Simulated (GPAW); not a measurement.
# BN (Fmm2): G0W0 on several meshes in GPAW

Aim: the GW shift of BN (Fmm2) against the k mesh.

Program: GPAW 26.7.0. Level of theory: LDA and many-body steps on it, plane waves. Results are calculated unless marked as measured.

Most raw output is cut from this account.

## (1) Starting point

Symmetry: Fmm2, No. 42, orthorhombic system. Conventional cell: a = 2.503 Å, b = 6.991 Å, c = 4.332 Å, α = 90.00°, β = 90.00°, γ = 90.00°. B has 3 N at 1.44 Å nearest. Nearest to N lie 3 B at 1.44 Å. Farther neighbours and most contacts between anions are not listed.

Coordinates:

```
B N
1.0
     0.00000    3.49532    2.16609
     1.25163    0.00000    2.16609
     1.25163    3.49532    0.00000
B N
1 1
Cartesian
  1.2516 3.4953 0.0002
  1.2516 3.4953 2.8881
```

The cell and positions are those that the Materials Project relaxed with its own functionals (PBE, PBE+U or r2SCAN), kept fixed. This is not the form that BN usually takes at ambient conditions.

## (2) Empty states on the mesh, 6×6×6 mesh, 97 bands

This step: GPAW 26.7.0; DFT, LDA, plane waves, PAW.

The sums over transitions need many empty states on a uniform mesh; this step solves for them.

run.py reads:

```python
import json
import numpy as np
from gpaw.mpi import world
from gpaw import GPAW

calc = GPAW('gs.gpw').fixed_density(kpts={'size': (6, 6, 6), 'gamma': True},
    parallel={'domain': 1, 'band': 1},
    txt='nscf.txt')
calc.diagonalize_full_hamiltonian(nbands=97)
calc.write('full.gpw', mode='all')
res = {}
kpts = calc.get_ibz_k_points()
res['kpts'] = kpts
res['eigenvalues'] = [calc.get_eigenvalues(kpt=k) for k in range(len(kpts))]
res['n_electrons'] = calc.get_number_of_electrons()

if world.rank == 0:
    with open('result.json', 'w') as f:
        json.dump(res, f, default=lambda x: x.tolist())
```

Started as:

```sh
mpirun -n 4 gpaw python run.py
```

Elapsed: 95 s, on 4 MPI ranks of Arm Neoverse N1, shared host; peak memory 0.83 GiB; 2.3 min of CPU time.

Numbers from this step:

| Property | Result |
| --- | --- |
| gap | 3.651 eV |
| k of the valence top | 0.5, 0.3333, -0.1667 |
| k of the conduction bottom | 0, 0.5, 0.5 |
| least direct gap | 4.409 eV |
| k points computed | 46 |
| lowest point of the top converged band, above the valence top | 146.1959 eV |

On this mesh the gap is 3.651 eV.

## (3) 6×6×6

Now the one-shot GW correction: screening in the RPA, then the self-energy of the levels asked for.

This step: G0W0 on LDA, plane waves, PAW.

run.py reads:

```python
import json
import numpy as np
from gpaw.mpi import world
from gpaw.response.g0w0 import G0W0

gw = G0W0('full.gpw',
    filename='gw',
    kpts=[0, 2, 3, 38],
    bands=(2, 6),
    ecut=96,
    nbands=40,
    integrate_gamma='WS',
    ppa=True)
gw.calculate()
res = {mode: {k: v for k, v in r.items() if k != 'sigma_eskwn'}
       for mode, r in gw.all_results.items()}

if world.rank == 0:
    with open('result.json', 'w') as f:
        json.dump(res, f, default=lambda x: x.tolist())
```

Started as:

```sh
mpirun -n 4 gpaw python run.py
```

Run time: 3 min. Hardware: 4 MPI ranks; peak memory 1.2 GiB; 12 min of CPU time.

This step gave:

```
G0W0 gap on the mesh                         : 5.205 eV
least direct G0W0 gap on the computed points : 6.166 eV
Z at the valence top                         : 0.8073
Z at the conduction bottom                   : 0.8412
starting gap on the mesh                     : 3.651 eV
k of the valence top                         : 0.5, 0.3333, -0.1667
k of the conduction bottom                   : 0, 0.5, 0.5
```

The gap on the mesh goes from 3.65 eV to 5.21 eV, a correction of +1.55 eV.

## (4) Empty states on the mesh, 4×4×4 mesh, 50 bands

This step: DFT, LDA, plane waves, PAW.

run.py reads:

```python
import json
import numpy as np
from gpaw.mpi import world
from gpaw import GPAW

calc = GPAW('gs.gpw').fixed_density(kpts={'size': (4, 4, 4), 'gamma': True},
    parallel={'domain': 1, 'band': 1},
    txt='nscf.txt')
calc.diagonalize_full_hamiltonian(nbands=50)
calc.write('full.gpw', mode='all')
res = {}
kpts = calc.get_ibz_k_points()
res['kpts'] = kpts
res['eigenvalues'] = [calc.get_eigenvalues(kpt=k) for k in range(len(kpts))]
res['n_electrons'] = calc.get_number_of_electrons()

if world.rank == 0:
    with open('result.json', 'w') as f:
        json.dump(res, f, default=lambda x: x.tolist())
```

Started as:

```sh
mpirun -n 4 gpaw python run.py
```

Run time: 10 s. Hardware: 4 MPI ranks; peak memory 0.82 GiB.

This step gave:

* gap: 4.166 eV
* k of the valence top: 0.5, 0.5, 0
* k of the conduction bottom: 0, 0.5, 0.5
* least direct gap: 5.140 eV
* k points computed: 18
* lowest point of the top converged band, above the valence top: 92.7722 eV

On this mesh the gap is 4.166 eV.

## (5) 4×4×4

This step: G0W0 on LDA, plane waves, PAW.

run.py reads:

```python
import json
import numpy as np
from gpaw.mpi import world
from gpaw.response.g0w0 import G0W0

gw = G0W0('full.gpw',
    filename='gw',
    kpts=[0, 2, 15],
    bands=(2, 6),
    ecut=96,
    nbands=40,
    integrate_gamma='WS',
    ppa=True)
gw.calculate()
res = {mode: {k: v for k, v in r.items() if k != 'sigma_eskwn'}
       for mode, r in gw.all_results.items()}

if world.rank == 0:
    with open('result.json', 'w') as f:
        json.dump(res, f, default=lambda x: x.tolist())
```

Started as:

```sh
mpirun -n 4 gpaw python run.py
```

Elapsed: 30 s, on 4 MPI ranks; peak memory 0.91 GiB; 2 min of CPU time.

Numbers from this step:

```yaml
g0w0_gap_on_the_points_computed: 5.847 eV
least_direct_g0w0_gap_on_the_computed_points: 7.033 eV
z_at_the_valence_top: 0.8051
z_at_the_conduction_bottom: 0.8411
starting_gap_on_the_mesh: 4.166 eV
k_of_the_valence_top: 0.5, 0.5, 0
k_of_the_conduction_bottom: 0, 0.5, 0.5
```

Against G0W0 in GPAW (6×6×6 mesh, 40 bands, screening to 96 eV, Godby-Needs plasmon pole), the gap moves by +0.641 eV.

## (6) The runs together

Times are wall times on 4 MPI ranks of Arm Neoverse N1, shared host, good to a factor of about two.

| run | mesh | bands | screening cutoff (eV) | DFT gap (eV) | gap on the mesh (eV) | direct (eV) | time |
| --- | --- | --- | --- | --- | --- | --- | --- |
| 6×6×6 | 6×6×6 | 40 | 96 | 3.651 | 5.205 | 6.166 | 3 min |
| 4×4×4 | 4×4×4 | 40 | 96 | 4.166 | 5.847 | 7.033 | 30 s |

## (7) Outcome

| Quantity | Value |
| --- | --- |
| 6×6×6 | 5.205 eV |
| 4×4×4 | 5.847 eV |
| known limits | not at the basis limit; coarse k mesh |

What this shows: 4×4×4: +0.641 eV against 6×6×6, +0.514 eV of it in the start. Bands and cutoff are finite, so the gap is not at the basis limit. The miss can reach some tenths of an eV and take either sign; the mesh is an error of its own. These stock PAW sets were not made for GW. A denser mesh or path gives a starting gap of 3.58 eV: the GW mesh misses a band edge, so its gaps are not the fundamental one. The 6×6×6 mesh is coarse for this cell, which bears on the long-range parts of exchange and screening.

[Paths, hosts, dates, memory and timing lines, banners, echoed tables and standing remarks are left out of the program output.]

[Logs are printed without paths, hosts, clocks, repeated set-up lines and the standing remarks that a program may print on its own settings, such as how far it seeks lower states.]

[Runs of the session that timed out or met a known fault of the program may be left out.]

[Hosts, paths, dates, database ids (printed as entryN), source tags and the programs' standing remarks are cut or masked in the printed files.]
